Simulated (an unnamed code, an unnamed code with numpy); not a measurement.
# LiC: band edges against volume, part 4 of 4

How does the volume move the gap of LiC?

unnamed code; DFT PBEsol, scalar-relativistic, plane waves, PAW.

So far, gap on the ground-state mesh (eV): step 2 (run at the given cell) 3.24; step 10 (band mesh and path, V/V0 0.97) 3.20; step 11 (effective masses, V/V0 0.97) 3.20; step 13 (band mesh and path, V/V0 0.94) 3.14; step 14 (curvature at the band edges, V/V0 0.94) 3.14.

### Step 15. Another volume, V/V0 0.9

The next volume of the series.

The cell differs from the one that the last finished run ended in (a 3.987 → 3.928 Å, b 3.987 → 3.928 Å, c 3.987 → 3.928 Å, α 127.0 → 126.7°, β 106.1 → 107.2°, γ 97.0 → 96.2°).

input.yaml

```yaml
crystal:
  lattice:
    - [-1.7629836163, 2.3322361575, 2.6234277559]
    - [1.7629836163, -2.3322361575, 2.6234277559]
    - [1.7629836163, 2.3322361575, -2.6234277559]
  atoms:
    - { symbol: Li, position: [0.738279327, 0.238279327, 0.5] }
    - { symbol: Li, position: [0.261720673, 0.761720673, 0.5] }
    - { symbol: C, position: [0.1302225064, 0.0, 0.1302225064] }
    - { symbol: C, position: [0.8697774936, 0.0, 0.8697774936] }
kpoints:
  mp_grid: { grid: [8, 8, 8] }
hamiltonian:
  xc: pbesol
scf:
  occupations: { method: gaussian, width: 0.02 }
output:
  forces: true
  stress: true
  eigenvalues: true
relax:
  adjacent_minimum: "off"
  f_tol: 0.001
  max_steps: 60
  cell: { stress_tol: 0.02, fix: [volume] }
```

The run is started by

```bash
$ dft run input.yaml --threads 4 --pin off --max-ram 8192MiB --backend cpu --events-out ev --progress --plain --runs-dir out
```

Numbers of over 12 decimals in the logs are rounded to 6 here.

The log of the run:

```text
[...]
Crystal: 4 atoms, lattice volume = 43.147 Å³
Basis set: ecut = 420 eV, 855 PW (Γ), exchange–correlation on 54×54×54 points (8 copies of the dense FFT grid, shifted against one another)
Bands: 11, of which v1, the nominal top of the filled ones, is band 7 counted from 1 (6 counted from 0)
Symmetry: 8 space group operations
[...]
k-points: 95 of 512
[...]
cell:  # Å, volume = 43.1469 Å³
    - [-1.745460, 2.376985, 2.599881]
    - [1.745460, -2.376985, 2.599881]
    - [1.745460, 2.376985, -2.599881]
  atoms:
    - { symbol: Li, position: [0.738681, 0.238681, 0.500000] }
    - { symbol: Li, position: [0.261319, 0.761319, 0.500000] }
    - { symbol: C, position: [0.131985, 1.2398307939456351e-19, 0.131985] }
    - { symbol: C, position: [0.868015, 1.2398307939456351e-19, 0.868015] }
[key lines of the parts left out:]
SCF converged after 9 iterations
Free energy (F): -899.100119 eV
Fermi energy:    3.053899 eV
P = ⅓ Tr σ = 2.5055 GPa (25.055 kbar)
```

The job ended after 6.1 s (4 threads of Arm Neoverse V2, shared host; peak memory 0.35 GiB).

The relaxation ends with a largest force component of 1.6e-4 eV/Å.

### Step 16. Band mesh and path, V/V0 0.9

input.yaml

```yaml
crystal:
  lattice:
    - [-1.7454601634, 2.3769852152, 2.5998811049]
    - [1.7454601634, -2.3769852152, 2.5998811049]
    - [1.7454601634, 2.3769852152, -2.5998811049]
  atoms:
    - { symbol: Li, position: [0.7386810151, 0.2386810151, 0.5] }
    - { symbol: Li, position: [0.2613189849, 0.7613189849, 0.5] }
    - { symbol: C, position: [0.1319851837, 0.0, 0.1319851837] }
    - { symbol: C, position: [0.8680148163, 0.0, 0.8680148163] }
kpoints:
  mp_grid: { grid: [8, 8, 8] }
  band_path:
    path:
      - [[0.0, 0.0, 0.0], [0.5, 0.5, -0.5], [0.36268158, 0.63731842, -0.36268158]]
      - [[-0.36268158, 0.36268158, 0.36268158], [0.0, 0.0, 0.0], [0.45897099, -0.45897099, 0.45897099]]
      - [[0.54102901, 0.45897099, -0.45897099], [0.5, 0.5, -0.5]]
      - [[0.0, 0.0, 0.0], [0.0, 0.5, 0.0], [0.25, 0.25, 0.25], [0.5, 0.0, 0.0], [0.0, 0.0, 0.0], [0.0, 0.0, 0.5], [0.25, 0.25, 0.25]]
    npoints: 8
hamiltonian:
  xc: pbesol
scf:
  occupations: { method: gaussian, width: 0.01 }
  n_extra_bands: 10
output:
  eigenvalues: true
  boltztrap: { nscf_kmesh: [12, 12, 12] }
checkpoint:
  read: start.run
  write: ck
  compress: false
  write_wavefunctions: false
  write_every: 100000
```

The log of the run:

```text
[...]
Crystal: 4 atoms, lattice volume = 43.147 Å³
Basis set: ecut = 420 eV, 839 PW (Γ)
Bands: 17, of which v1, the nominal top of the filled ones, is band 7 counted from 1 (6 counted from 0)
Symmetry: 8 space group operations
[...]
k-points: 95 of 512
[...]
--- Band table (eV; the first three rows and the last of 95) ---
  k-point 0: bands = [... 3 lower, -0.5852, -0.4644, 1.1654, 1.3154, 4.5768, 8.0498, 9.7219, 11.5973, ... 6 higher]
  k-point 1: bands = [... 3 lower, -1.1502, 0.0984, 0.9260, 1.0828, 4.9579, 7.4771, 10.0258, 11.2801, ... 6 higher]
  k-point 2: bands = [... 3 lower, -1.5923, 0.0633, 0.4631, 1.0374, 5.8131, 6.2277, 10.5158, 11.6563, ... 6 higher]
  k-point 94: bands = [... 3 lower, -2.6885, -0.7603, 0.3522, 0.5825, 8.8512, 9.4123, 9.4204, 11.4180, ... 6 higher]
[key lines of the parts left out:]
SCF converged after 6 iterations
Free energy (F): -899.100069 eV
Fermi energy:    3.053848 eV
```

It took 2.1 s on 4 threads; peak memory 0.33 GiB.

The electronic bands at the labelled points (eV, zero at the Fermi level of the run; v1 is the highest filled band, c1 the lowest empty one):

```tsv
point	v4	v3	v2	v1	c1	c2	c3
Γ	-3.64	-3.52	-1.89	-1.74	1.52	5.00	6.67
halfway	-4.90	-3.96	-2.25	-1.78	3.81	5.61	7.09
X	-5.74	-3.81	-2.70	-2.47	5.80	6.36	6.37
halfway	-5.61	-3.75	-3.10	-2.32	5.76	5.88	6.12
F2	-5.23	-3.71	-3.57	-2.22	4.61	5.41	5.60
jump to Σ0	-5.23	-3.71	-3.57	-2.22	4.61	5.41	5.60
halfway	-3.90	-3.89	-2.59	-2.38	2.73	3.20	5.73
Γ	-3.64	-3.52	-1.89	-1.74	1.52	5.00	6.67
halfway	-5.49	-3.06	-2.12	-1.69	3.85	4.97	6.22
Y0	-5.75	-3.80	-2.68	-2.42	5.79	6.28	6.29
jump to U0	-5.75	-3.80	-2.68	-2.42	5.79	6.28	6.29
halfway	-5.75	-3.81	-2.70	-2.46	5.80	6.34	6.35
X	-5.74	-3.81	-2.70	-2.47	5.80	6.36	6.37
jump to Γ	-3.64	-3.52	-1.89	-1.74	1.52	5.00	6.67
halfway	-4.00	-3.87	-2.40	-2.08	2.19	4.40	6.89
R	-4.57	-4.26	-2.47	-2.38	1.72	5.93	6.96
halfway	-4.57	-4.35	-2.90	-1.92	2.12	4.94	7.93
W	-4.79	-3.91	-3.53	-1.52	2.53	4.38	8.53
halfway	-5.44	-3.21	-2.85	-1.69	3.34	4.20	8.13
S	-5.83	-2.46	-2.15	-2.08	4.05	4.71	7.24
halfway	-5.08	-2.60	-2.15	-1.95	2.88	4.89	7.05
Γ	-3.64	-3.52	-1.89	-1.74	1.52	5.00	6.67
halfway	-4.65	-2.99	-2.59	-2.02	2.76	3.17	7.46
T	-4.96	-3.67	-3.10	-1.79	1.82	3.99	8.87
halfway	-4.88	-3.78	-3.34	-1.63	2.16	4.18	8.62
W	-4.79	-3.91	-3.53	-1.52	2.53	4.38	8.53
```

The electronic bands as a text plot (rows in eV, shown from -5.8 to 5.2 only; labels by their first letter):

```
    5.0 |++       + +     +++++           +        +++++
    4.6 |    +     +     +         ++++    +++   ++     +       +
    4.1 |          ++   +                     +++++         ++++
    3.6 |   +          +      +                +         + +
    3.2 |  +        +++      +                +    +      +
    2.7 |             +                     ++      +     +     +
    2.2 | +            +    +       +++   ++             + +   +
    1.8 |+              ++ +       +   +++           ++++   +++
    1.3 |                 +
    0.9 |
    0.4 |
   -0.1 |
   -0.5 |
   -1.0 |
   -1.4 |                                  ****                **
   -1.9 |*****          ********   ***    *    ****************
   -2.4 |   *************   *  **** ******      *****    **
   -2.8 |      **    *     * ** ***       *   **     *  ****
   -3.3 |        * **    **                * **       **   ******
   -3.8 |**** *****   *****    *******      **        **    *****
   -4.2 | *  *     ***     *         *******         *  *
   -4.7 |  **      **       *          ******            ***   **
   -5.1 |    *    *          *               **     *       ***
   -5.6 |     ****            *****            *****
         Γ      XF|Σ      Γ     YX|Γ    R   W    S    Γ      T  W
```

On this path the gap is indirect, 3.05 eV, with the valence top at W and the conduction bottom at Γ. The least direct gap is 3.26 eV.

### Step 17. Curvature at the band edges, V/V0 0.9

input.yaml, the sections that differ from step 16:

```yaml
kpoints:
  mp_grid: { grid: [8, 8, 8] }
output:
  eigenvalues: true
  eigenstates:
    kpoints:
      - [0.0, 0.0, 0.0]
      - [-0.002222389, 0.002222389, 0.002222389]
      - [0.003026472, -0.003026472, 0.003026472]
      - [0.003310271, 0.003310271, -0.003310271]
      - [0.000568572, -0.000568572, 0.003711505]
      - [-0.003711505, 0.003711505, -0.000568572]
      - [0.000769249, 0.003912182, -0.000769249]
      - [-0.003912182, -0.000769249, 0.003912182]
      [... 257 more points cut here ...]
# crystal, hamiltonian, scf, checkpoint: as in step 16
```

The log of the run:

```text
[...]
Crystal: 4 atoms, lattice volume = 43.147 Å³
Basis set: ecut = 420 eV, 839 PW (Γ)
Bands: 17, of which v1, the nominal top of the filled ones, is band 7 counted from 1 (6 counted from 0)
Symmetry: 8 space group operations
[...]
k-points: 95 of 512
[...]
--- Band table (eV; the first three rows and the last of 95) ---
  k-point 0: bands = [... 3 lower, -0.5852, -0.4644, 1.1654, 1.3154, 4.5768, 8.0498, 9.7219, 11.5973, ... 6 higher]
  k-point 1: bands = [... 3 lower, -1.1502, 0.0984, 0.9260, 1.0828, 4.9579, 7.4771, 10.0258, 11.2801, ... 6 higher]
  k-point 2: bands = [... 3 lower, -1.5923, 0.0633, 0.4631, 1.0374, 5.8131, 6.2277, 10.5158, 11.6563, ... 6 higher]
  k-point 94: bands = [... 3 lower, -2.6885, -0.7603, 0.3522, 0.5825, 8.8512, 9.4123, 9.4204, 11.4180, ... 6 higher]
[key lines of the parts left out:]
SCF converged after 6 iterations
Free energy (F): -899.100069 eV
Fermi energy:    3.053848 eV
```

The job ended after 1.9 s (4 threads; peak memory 0.34 GiB; 6.8 s of CPU time).

Principal masses from central differences at 0.008 and 0.03 1/Å; none where several bands meet, where no mass tensor could be fitted or where the gap at the point is too small for a parabola. Band extrema:

```tsv
band	point	k1	k2	k3	valleys in the zone	degeneracy	E - E_VBM (eV)	direct gap there (eV)	m1 (m_e)	m2 (m_e)	m3 (m_e)	DOS mass of one valley (m_e)	conductivity mass (m_e)	non-parabolicity (1/eV)
conduction	Γ	0	0	0	1	1	3.046	3.261	0.386	0.432	1.29	0.6	0.529	-
conduction	R	0	-0.5	0	2	1	3.247	4.099	0.417	0.835	1.58	0.819	0.709	-
conduction	T	0	0	-0.5	2	1	3.34	3.603	0.623	0.861	1.02	0.819	0.801	-
valence	W	0.25	0.25	0.25	2	1	0	4.053	0.88	2.93	3.76	2.13	1.72	-
valence	(0.16,-0.16,0.36)	0.1647	-0.1647	0.3554	4	1	-0.0534	5.108	0.864	3.19	3.67	2.16	1.72	-
```

At V/V0 = 0.9 the gap is 3.05 eV, from W to Γ, against 3.14 eV (W to Γ) at 0.94.

### Step 18. Another volume, V/V0 0.85

The next volume of the series.

The cell differs from the one that the last finished run ended in (a 3.931 → 3.854 Å, b 3.931 → 3.854 Å, c 3.931 → 3.854 Å, α 127.3 → 126.7°, β 105.6 → 107.2°, γ 97.2 → 96.2°).

input.yaml

```yaml
crystal:
  lattice:
    - [-1.7297118011, 2.2882211537, 2.5739172541]
    - [1.7297118011, -2.2882211537, 2.5739172541]
    - [1.7297118011, 2.2882211537, -2.5739172541]
  atoms:
    - { symbol: Li, position: [0.738279327, 0.238279327, 0.5] }
    - { symbol: Li, position: [0.261720673, 0.761720673, 0.5] }
    - { symbol: C, position: [0.1302225064, 0.0, 0.1302225064] }
    - { symbol: C, position: [0.8697774936, 0.0, 0.8697774936] }
kpoints:
  mp_grid: { grid: [8, 8, 8] }
hamiltonian:
  xc: pbesol
scf:
  occupations: { method: gaussian, width: 0.02 }
output:
  forces: true
  stress: true
  eigenvalues: true
relax:
  adjacent_minimum: "off"
  f_tol: 0.001
  max_steps: 60
  cell: { stress_tol: 0.02, fix: [volume] }
```

The log of the run:

```text
[...]
Crystal: 4 atoms, lattice volume = 40.750 Å³
Basis set: ecut = 420 eV, 823 PW (Γ), exchange–correlation on 54×54×54 points (8 copies of the dense FFT grid, shifted against one another)
Bands: 11, of which v1, the nominal top of the filled ones, is band 7 counted from 1 (6 counted from 0)
Symmetry: 8 space group operations
[...]
k-points: 95 of 512
[...]
--- Relaxed structure (6 steps of the walk, 6 accepted, 2 SCFs on fresh bases) ---
[...]
cell:  # Å, volume = 40.7499 Å³
    - [-1.703485, 2.349915, 2.544931]
    - [1.703485, -2.349915, 2.544931]
    - [1.703485, 2.349915, -2.544931]
  atoms:
    - { symbol: Li, position: [0.738598, 0.238598, 0.5] }
    - { symbol: Li, position: [0.261402, 0.761402, 0.500000] }
    - { symbol: C, position: [0.133266, 0, 0.133266] }
    - { symbol: C, position: [0.866734, 0, 0.866734] }
[key lines of the parts left out:]
SCF converged after 9 iterations
Free energy (F): -899.039309 eV
Fermi energy:    3.356912 eV
P = ⅓ Tr σ = 5.7662 GPa (57.662 kbar)
```

It took 6 s on 4 threads; peak memory 0.35 GiB.

The relaxation ends with a largest force component of 7.7e-4 eV/Å.

### Step 19. Band mesh and path, V/V0 0.85

input.yaml

```yaml
crystal:
  lattice:
    - [-1.7034849103, 2.3499147391, 2.5449305178]
    - [1.7034849103, -2.3499147391, 2.5449305178]
    - [1.7034849103, 2.3499147391, -2.5449305178]
  atoms:
    - { symbol: Li, position: [0.7385982974, 0.2385982974, 0.5] }
    - { symbol: Li, position: [0.2614017026, 0.7614017026, 0.5] }
    - { symbol: C, position: [0.1332658956, 0.0, 0.1332658956] }
    - { symbol: C, position: [0.8667341044, 0.0, 0.8667341044] }
kpoints:
  mp_grid: { grid: [8, 8, 8] }
  band_path:
    path:
      - [[0.0, 0.0, 0.0], [0.5, 0.5, -0.5], [0.36201205, 0.63798795, -0.36201205]]
      - [[-0.36201205, 0.36201205, 0.36201205], [0.0, 0.0, 0.0], [0.46315345, -0.46315345, 0.46315345]]
      - [[0.53684655, 0.46315345, -0.46315345], [0.5, 0.5, -0.5]]
      - [[0.0, 0.0, 0.0], [0.0, 0.5, 0.0], [0.25, 0.25, 0.25], [0.5, 0.0, 0.0], [0.0, 0.0, 0.0], [0.0, 0.0, 0.5], [0.25, 0.25, 0.25]]
    npoints: 8
hamiltonian:
  xc: pbesol
scf:
  occupations: { method: gaussian, width: 0.01 }
  n_extra_bands: 10
output:
  eigenvalues: true
  boltztrap: { nscf_kmesh: [12, 12, 12] }
checkpoint:
  read: start.run
  write: ck
  compress: false
  write_wavefunctions: false
  write_every: 100000
```

The log of the run:

```text
[...]
Crystal: 4 atoms, lattice volume = 40.750 Å³
Basis set: ecut = 420 eV, 811 PW (Γ)
Bands: 17, of which v1, the nominal top of the filled ones, is band 7 counted from 1 (6 counted from 0)
Symmetry: 8 space group operations
[...]
k-points: 95 of 512
[...]
--- Band table (eV; the first three rows and the last of 95) ---
  k-point 0: bands = [... 3 lower, -0.1737, -0.1677, 1.5665, 1.7460, 4.8170, 8.4899, 10.4722, 12.2861, ... 6 higher]
  k-point 1: bands = [... 3 lower, -0.8097, 0.4707, 1.2994, 1.4796, 5.2311, 7.8842, 10.8159, 11.8810, ... 6 higher]
  k-point 2: bands = [... 3 lower, -1.2600, 0.4087, 0.7948, 1.4024, 6.1476, 6.5937, 11.2016, 12.3124, ... 6 higher]
  k-point 94: bands = [... 3 lower, -2.5004, -0.4840, 0.7116, 0.8974, 9.4277, 9.9337, 9.9632, 12.2118, ... 6 higher]
[key lines of the parts left out:]
SCF converged after 6 iterations
Free energy (F): -899.039266 eV
Fermi energy:    3.356863 eV
```

Run time: 2.1 s. Hardware: 4 threads; peak memory 0.33 GiB; 7.5 s of CPU time.

Electronic bands along the path, in eV, zero at the Fermi level of the run; v1 is the highest filled band, c1 the lowest empty one:

```tsv
point	v4	v3	v2	v1	c1	c2	c3
Γ	-3.53	-3.52	-1.79	-1.61	1.46	5.13	7.12
halfway	-4.95	-4.00	-2.16	-1.69	3.95	5.78	7.52
X	-5.86	-3.84	-2.65	-2.46	6.07	6.58	6.61
halfway	-5.71	-3.78	-3.10	-2.28	5.95	6.15	6.34
F2	-5.29	-3.76	-3.59	-2.16	4.74	5.57	5.83
jump to Σ0	-5.29	-3.76	-3.59	-2.16	4.74	5.57	5.83
halfway	-3.92	-3.80	-2.56	-2.34	2.73	3.20	6.00
Γ	-3.53	-3.52	-1.79	-1.61	1.46	5.13	7.12
halfway	-5.54	-3.07	-2.03	-1.61	4.01	5.16	6.46
Y0	-5.86	-3.83	-2.63	-2.41	6.07	6.51	6.54
jump to U0	-5.86	-3.83	-2.63	-2.41	6.07	6.51	6.54
halfway	-5.86	-3.84	-2.64	-2.45	6.07	6.56	6.59
X	-5.86	-3.84	-2.65	-2.46	6.07	6.58	6.61
jump to Γ	-3.53	-3.52	-1.79	-1.61	1.46	5.13	7.12
halfway	-3.93	-3.90	-2.36	-2.00	2.18	4.48	7.28
R	-4.66	-4.21	-2.43	-2.32	1.66	6.11	7.27
halfway	-4.51	-4.44	-2.91	-1.85	2.12	5.11	8.29
W	-4.74	-3.97	-3.59	-1.46	2.61	4.52	8.94
halfway	-5.49	-3.21	-2.81	-1.65	3.46	4.36	8.40
S	-5.92	-2.38	-2.07	-2.06	4.22	4.87	7.55
halfway	-5.10	-2.54	-2.09	-1.84	2.95	5.05	7.42
Γ	-3.53	-3.52	-1.79	-1.61	1.46	5.13	7.12
halfway	-4.62	-2.95	-2.56	-1.96	2.79	3.24	7.84
T	-4.93	-3.69	-3.11	-1.76	1.86	4.11	9.13
halfway	-4.85	-3.82	-3.38	-1.58	2.22	4.31	8.93
W	-4.74	-3.97	-3.59	-1.46	2.61	4.52	8.94
```

The electronic bands as a text plot (rows in eV, shown from -5.9 to 5.4 only; labels by their first letter):

```
    5.2 |++       + +     +++++           +        ++++
    4.7 |    +     +     +         +  +    ++    ++    ++       +
    4.3 |           +   +           ++       ++++++          +++
    3.8 |   +      +   +      +                +         + ++
    3.3 |           +++      +                +    +      +
    2.8 |  +          +                     ++      +     +
    2.4 | +            +    +        +     +             + +   ++
    1.9 |+              +  +       ++ ++ ++          +  +   +++
    1.4 |                ++             +             ++
    1.0 |
    0.5 |
    0.0 |
   -0.5 |
   -0.9 |
   -1.4 |  *              **  *            ****       *        **
   -1.9 |******         ********   ****   *    ****************
   -2.4 |   ************    *  **** ******      *****    **
   -2.8 |      **    *     * **  **       *   **     *  *****
   -3.3 |        * **   ***                * **       **   * ***
   -3.8 |**** *****   **       *******      **        **    *****
   -4.3 | *  *     ***     *          ******         *  **
   -4.7 |  **      *        *          ******             *******
   -5.2 |    *    *          *               **    **
   -5.7 |     ****            *****            ****
         Γ      XF|Σ      Γ     YX|Γ    R   W    S    Γ      T  W
```

The path shows an indirect gap of 2.92 eV (valence top at W, conduction bottom at Γ). The least direct gap is 3.07 eV.

### Step 20. Curvature at the band edges, V/V0 0.85

input.yaml, the sections that differ from step 19:

```yaml
kpoints:
  mp_grid: { grid: [8, 8, 8] }
output:
  eigenvalues: true
  eigenstates:
    kpoints:
      - [0.0, 0.0, 0.0]
      - [-0.002168944, 0.002168944, 0.002168944]
      - [0.002992004, -0.002992004, 0.002992004]
      - [0.003240306, 0.003240306, -0.003240306]
      - [0.000581991, -0.000581991, 0.003649342]
      - [-0.003649342, 0.003649342, -0.000581991]
      - [0.000757567, 0.003824918, -0.000757567]
      - [-0.003824918, -0.000757567, 0.003824918]
      [... 257 more points cut here ...]
# crystal, hamiltonian, scf, checkpoint: as in step 19
```

The log of the run:

```text
[...]
Crystal: 4 atoms, lattice volume = 40.750 Å³
Basis set: ecut = 420 eV, 811 PW (Γ)
Bands: 17, of which v1, the nominal top of the filled ones, is band 7 counted from 1 (6 counted from 0)
Symmetry: 8 space group operations
[...]
k-points: 95 of 512
[...]
--- Band table (eV; the first three rows and the last of 95) ---
  k-point 0: bands = [... 3 lower, -0.1737, -0.1677, 1.5665, 1.7460, 4.8170, 8.4899, 10.4722, 12.2861, ... 6 higher]
  k-point 1: bands = [... 3 lower, -0.8097, 0.4707, 1.2994, 1.4796, 5.2311, 7.8842, 10.8159, 11.8810, ... 6 higher]
  k-point 2: bands = [... 3 lower, -1.2600, 0.4087, 0.7948, 1.4024, 6.1476, 6.5937, 11.2016, 12.3124, ... 6 higher]
  k-point 94: bands = [... 3 lower, -2.5004, -0.4840, 0.7116, 0.8974, 9.4277, 9.9337, 9.9632, 12.2118, ... 6 higher]
[key lines of the parts left out:]
SCF converged after 6 iterations
Free energy (F): -899.039266 eV
Fermi energy:    3.356863 eV
```

Elapsed: 1.8 s, on 4 threads; peak memory 0.33 GiB.

At V/V0 = 0.85 the gap is 2.92 eV, from W to Γ, against 3.05 eV (W to Γ) at 0.9.

### Step 21. The series

This step: DFT PBEsol, scalar-relativistic, plane waves, PAW (unnamed code with numpy post-processing).

Series, by row:

```tsv
V/V0	pressure (GPa)	gap (eV)	VBM	CBM	electron conductivity mass (m_e)	hole conductivity mass (m_e)
1.06	-3.71	3.378	W	Γ	0.642	1.9
1.03	-2.9	3.321	W	Γ	0.626	1.83
0.97	-0.84	3.202	W	Γ	0.572	1.75
0.94	0.44	3.138	W	Γ	0.558	1.8
0.9	2.51	3.046	W	Γ	0.529	1.72
0.85	5.77	2.92	W	Γ	0.491	1.74
```

Gap against pressure:

```tsv
pressure (GPa)	gap (eV)
-3.71	3.38
-2.90	3.32
-0.84	3.20
0.44	3.14
2.51	3.05
5.77	2.92
```

### Step 22. Outcome

| Item | Value |
| --- | --- |
| V/V0, first and last | 1.06 and 0.85 |
| pressure (GPa), first and last | -3.71 and 5.77 |
| gap (eV), first and last | 3.378 and 2.920 |
| electron conductivity mass (m_e), first and last | 0.642 and 0.491 |
| hole conductivity mass (m_e), first and last | 1.9 and 1.74 |

**Reading.** The gap narrows with pressure over the whole range. A real crystal may change phase within this range. Semilocal functionals usually give gaps that are too small, and light masses that are too light along with them. Principal masses come from a fit over all directions and scatter against single directions by up to about 15 % where the bands are not parabolic.

[Launcher and loader lines and one remark on files are left out of these logs.]

[Logs are printed without paths, hosts, clocks, repeated set-up lines and the standing remarks that a program may print on its own settings, such as how far it seeks lower states.]

[Hosts, paths, dates, database ids (printed as entryN), source tags and the programs' standing remarks are cut or masked in the printed files.]
